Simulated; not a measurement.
# CuO in P-1, not its usual structure: parallel and opposed starts, part 3 of 3

A self-consistent run ends on one state, which hangs on the start. Several orders of CuO in P-1, not its usual structure are therefore started and their energies compared.

Plane-wave spin-polarised DFT; first run at PBEsol with U = 6 eV on Cu d; each input names its own settings.

So far, largest site moment (μB): step 2 (start 1: ferro ++) 0.576; step 3 (start 2: antiferro q=(1/2,1/2,1/2) +−+−) 0.537; step 4 (start 3: antiferro +−) 0.530; step 5 (start 4: antiferro q=(0,1/2,1/2) +−+−) 0.546.

### Step 6. Start 5: antiferro q=(1/2,1/2,0) +−+−

Level of this step: PBEsol with U = 6 eV on Cu d; plane-wave spin-polarised DFT, collinear, PAW, self-consistent single point; PAW set soft_1.

To compare like with like, the orbital state of the lowest run so far is carried over.

The cell is doubled to 8 atoms to hold this order.

This run holds the same structure in another cell (a 2.880 → 5.759 Å, b 5.759 → 4.100 Å, c 5.932 → 5.176 Å, α 60.8 → 89.7°, β 89.5 → 89.8°, γ 89.2 → 44.6°).

The input, input.yaml:

```yaml
crystal:
  lattice:
    - [5.7590019278, 0.0, 0.0]
    - [2.9185737219, 2.8792794796, 0.0]
    - [0.0174953863, 0.0172449008, 5.1763391994]
  atoms:
    - { symbol: Cu, position: [0.25, 0.0, 0.5], spin: 1.0 }
    - { symbol: Cu, position: [0.75, 0.0, 0.5], spin: -1.0 }
    - { symbol: Cu, position: [0.75, 0.5, 0.0], spin: 1.0 }
    - { symbol: Cu, position: [0.25, 0.5, 0.0], spin: -1.0 }
    - { symbol: O, position: [0.501623905, 0.99832822, 0.2501129] }
    - { symbol: O, position: [0.001623905, 0.99832822, 0.2501129] }
    - { symbol: O, position: [0.498376095, 0.00167178, 0.7498871] }
    - { symbol: O, position: [0.998376095, 0.00167178, 0.7498871] }
magnetization:
  spin_polarized: true
kpoints:
  mp_grid: { grid: [5, 10, 6] }
hamiltonian:
  xc: pbesol
  hubbard:
    occupation_matrices:
      a0_more:
        matrix:
          - [0.9943, 0.0, 0.0001, -0.0063, 0.0]
          - [0.0, 0.9833, 0.0001, 0.0, 0.0001]
          - [0.0001, 0.0001, 0.9971, 0.0002, 0.0]
          - [-0.0063, 0.0, 0.0002, 0.9827, 0.0]
          - [0.0, 0.0001, 0.0, 0.0, 0.9963]
      a0_less:
        matrix:
          - [0.9938, 0.0001, 0.0001, -0.0074, 0.0]
          - [0.0001, 0.5116, -0.0005, -0.0001, 0.0035]
          - [0.0001, -0.0005, 0.997, 0.0002, 0.0]
          - [-0.0074, -0.0001, 0.0002, 0.9801, 0.0001]
          - [0.0, 0.0035, 0.0, 0.0001, 0.9961]
      a1_more:
        matrix:
          - [0.9943, 0.0001, 0.0, 0.0063, -0.0002]
          - [0.0001, 0.9971, -0.0001, -0.0001, 0.0]
          - [0.0, -0.0001, 0.9834, 0.0, 0.0001]
          - [0.0063, -0.0001, 0.0, 0.9828, 0.0003]
          - [-0.0002, 0.0, 0.0001, 0.0003, 0.9963]
      a1_less:
        matrix:
          - [0.9938, 0.0001, 0.0002, 0.0075, -0.0002]
          - [0.0001, 0.9969, -0.0071, -0.0002, 0.0001]
          - [0.0002, -0.0071, 0.512, 0.0002, 0.0034]
          - [0.0075, -0.0002, 0.0002, 0.9802, 0.0004]
          - [-0.0002, 0.0001, 0.0034, 0.0004, 0.9961]
    sites:
      - { site: 0, l: d, u_eff: 6.0, starting_ns: [{ spin: up, occupation_matrix: a0_more }, { spin: down, occupation_matrix: a0_less }] }
      - { site: 1, l: d, u_eff: 6.0, starting_ns: [{ spin: up, occupation_matrix: a0_less }, { spin: down, occupation_matrix: a0_more }] }
      - { site: 2, l: d, u_eff: 6.0, starting_ns: [{ spin: up, occupation_matrix: a1_more }, { spin: down, occupation_matrix: a1_less }] }
      - { site: 3, l: d, u_eff: 6.0, starting_ns: [{ spin: up, occupation_matrix: a1_less }, { spin: down, occupation_matrix: a1_more }] }
    projectors: ortho-atomic
  pseudopotentials: { kind: paw, paw: { folder: soft_1 }, xc_functional: pbe }
scf:
  occupations: { method: fermi_dirac, width: 0.05 }
  lower_state_search: "off"
checkpoint:
  write: ground.run
  compress: false
  write_wavefunctions: false
  write_every: 100000
```

The run is started by

```
> dft run input.yaml --threads 4 --pin off --max-ram 8192MiB --backend cpu --events-out ev --progress --plain --runs-dir out
```

Numbers of over 12 decimals in the logs are rounded to 6 here.

What it wrote:

```text
[...]
Crystal: 8 atoms, lattice volume = 85.833 Å³
Basis set: ecut = 420 eV, 1659 PW (Γ)
Bands: 63, of which v1, the nominal top of the filled ones, is band 50 counted from 1 (49 counted from 0)
Symmetry: 2 space group operations
[...]
k-points: 152 of 300
[...]
Starting moments: Σ|m| = 4 μB on 4 of 8 sites
[...]
Free energy (F): -28588.506090 eV
[...]
Internal energy: -28588.501635 eV  (E = F + TS)
E sigma→0 (E₀):  -28588.503862 eV
Entropy (-TS):   -0.004456 eV (-0.557 meV/atom)
Fermi energy:    10.738667 eV
[...]
--- Specified on-site occupations, and those of the state reported ---
  electrons in the specified blocks: 37.7304 specified, 37.7037 found
[...]
Occupation matrices written to <dir>
[key lines of the parts left out:]
SCF converged after 23 iterations
Magnetization: 0.0000 μB (50.0000 up, 50.0000 down)
```

The job ended after 25 s (4 threads of Arm Neoverse V2, shared host; peak memory 1.3 GiB).

The run ends antiferromagnetic, with moments up to 0.549 μB, 17.8 meV an atom below the first run in free energy.

### Step 7. Order 6, typed as ferro ++

An open shell under U can end in several orbital states, so this order is run again from the occupation matrices of the lowest run so far.

The input, input.yaml:

```yaml
crystal:
  lattice:
    - [2.8795009639, 0.0, 0.0]
    - [0.039072758, 2.8792794796, 0.0]
    - [0.0174953863, 0.0172449008, 5.1763391994]
  atoms:
    - { symbol: Cu, position: [0.5, 0.0, 0.5], spin: 1.0 }
    - { symbol: Cu, position: [0.0, 0.5, 0.0], spin: 1.0 }
    - { symbol: O, position: [0.00157603, 0.99832822, 0.2501129] }
    - { symbol: O, position: [0.99842397, 0.00167178, 0.7498871] }
magnetization:
  spin_polarized: true
kpoints:
  mp_grid: { grid: [10, 10, 6] }
hamiltonian:
  xc: pbesol
  hubbard:
    occupation_matrices:
      a0_more:
        matrix:
          - [0.9943, 0.0, 0.0001, -0.0063, 0.0]
          - [0.0, 0.9833, 0.0001, 0.0, 0.0001]
          - [0.0001, 0.0001, 0.9971, 0.0002, 0.0]
          - [-0.0063, 0.0, 0.0002, 0.9827, 0.0]
          - [0.0, 0.0001, 0.0, 0.0, 0.9963]
      a0_less:
        matrix:
          - [0.9938, 0.0001, 0.0001, -0.0074, 0.0]
          - [0.0001, 0.5116, -0.0005, -0.0001, 0.0035]
          - [0.0001, -0.0005, 0.997, 0.0002, 0.0]
          - [-0.0074, -0.0001, 0.0002, 0.9801, 0.0001]
          - [0.0, 0.0035, 0.0, 0.0001, 0.9961]
      a1_more:
        matrix:
          - [0.9943, 0.0001, 0.0, 0.0063, -0.0002]
          - [0.0001, 0.9971, -0.0001, -0.0001, 0.0]
          - [0.0, -0.0001, 0.9834, 0.0, 0.0001]
          - [0.0063, -0.0001, 0.0, 0.9828, 0.0003]
          - [-0.0002, 0.0, 0.0001, 0.0003, 0.9963]
      a1_less:
        matrix:
          - [0.9938, 0.0001, 0.0002, 0.0075, -0.0002]
          - [0.0001, 0.9969, -0.0071, -0.0002, 0.0001]
          - [0.0002, -0.0071, 0.512, 0.0002, 0.0034]
          - [0.0075, -0.0002, 0.0002, 0.9802, 0.0004]
          - [-0.0002, 0.0001, 0.0034, 0.0004, 0.9961]
    sites:
      - { site: 0, l: d, u_eff: 6.0, starting_ns: [{ spin: up, occupation_matrix: a0_more }, { spin: down, occupation_matrix: a0_less }] }
      - { site: 1, l: d, u_eff: 6.0, starting_ns: [{ spin: up, occupation_matrix: a1_more }, { spin: down, occupation_matrix: a1_less }] }
    projectors: ortho-atomic
  pseudopotentials: { kind: paw, paw: { folder: soft_1 }, xc_functional: pbe }
scf:
  occupations: { method: fermi_dirac, width: 0.05 }
  lower_state_search: "off"
checkpoint:
  write: ground.run
  compress: false
  write_wavefunctions: false
  write_every: 100000
```

What it wrote:

```text
[...]
Crystal: 4 atoms, lattice volume = 42.916 Å³
Basis set: ecut = 420 eV, 827 PW (Γ)
Bands: 32, of which v1, the nominal top of the filled ones, is band 25 counted from 1 (24 counted from 0)
Symmetry: 2 space group operations
[...]
k-points: 304 of 600
[...]
Starting moments: Σ|m| = 2 μB on 2 of 4 sites
[...]
Free energy (F): -14294.181738 eV
[...]
Internal energy: -14294.175787 eV  (E = F + TS)
E sigma→0 (E₀):  -14294.178762 eV
Entropy (-TS):   -0.005951 eV (-1.488 meV/atom)
Fermi energy:    10.510809 eV
[...]
--- Specified on-site occupations, and those of the state reported ---
  electrons in the specified blocks: 18.8652 specified, 18.8453 found
[...]
Occupation matrices written to <dir>
[key lines of the parts left out:]
SCF converged after 23 iterations
Magnetization: 1.8758 μB (25.9379 up, 24.0621 down)
```

Elapsed: 18 s, on 4 threads; peak memory 0.86 GiB; 70 s of CPU time.

The run ends ferromagnetic, with moments up to 0.576 μB.

It ends on the same state as the earlier run of this order.

### Step 8. Ranking

Lowest of the starts tried; no proof of the ground state. Ranking, by row:

| typed order | final state | order kept | energy over the lowest (meV an atom) | energy (meV a magnetic atom) | largest moment (μB) | net moment (μB a cell) | atoms |
| --- | --- | --- | --- | --- | --- | --- | --- |
| antiferro q=(1/2,1/2,1/2) +-+- | antiferromagnetic | yes | 0 | 0 | 0.537 | 0 | 8 |
| antiferro q=(0,1/2,1/2) +-+- | antiferromagnetic | yes | 1.105 | 2.211 | 0.546 | 0 | 8 |
| antiferro +- | antiferromagnetic | yes | 6.884 | 13.77 | 0.53 | 0 | 4 |
| antiferro q=(1/2,1/2,0) +-+- | antiferromagnetic | yes | 8.043 | 16.09 | 0.549 | 0 | 8 |
| ferro ++ | ferromagnetic | yes | 25.87 | 51.74 | 0.576 | 1.876 | 4 |

### Step 9. What came out

| Property | Result |
| --- | --- |
| lowest state found | antiferromagnetic (typed antiferro q=(1/2,1/2,1/2) +−+−) |
| largest site moment in that state | 0.537 μB |
| net moment a cell in that state | 0 μB |
| next state | antiferromagnetic, 2.21 meV a magnetic atom higher |

Of the runs that finished, the antiferromagnetic state from the start «antiferro q=(1/2,1/2,1/2) +−+−» lies lowest, with moments up to 0.537 μB, 2.2 meV a magnetic atom below the next, another antiferromagnetic state. The moment on Cu1 and its copies runs from 0.53 to 0.576 μB over the orders, a modest change.

What this leaves open: The k meshes of the cells are not all equivalent, which blurs small differences. Only free energies at a smearing of 0.05 eV are compared; with states at the Fermi level the differences shift at zero width. Only the starts of this study were tried; further patterns, canted and longer-period orders are not in the ranking. The cell is a computed entry of a database, at its computed volume; whether it is the phase that this substance takes at low temperature was not checked, so the results belong to this structure alone. The program's own search for lower states was off in the run that this rests on.

[Logs and program files are shortened in this print: banners, set-up blocks, solver, clock and traceback lines can be left out without a mark of their own.]

[Logs are printed without paths, hosts, clocks, repeated set-up lines and the standing remarks that a program may print on its own settings, such as how far it seeks lower states.]

[Hosts, paths, dates, database ids (printed as entryN), source tags and the programs' standing remarks are cut or masked in the printed files.]

[Where a cell is said to come from a database of computed structures, the database is the Materials Project.]
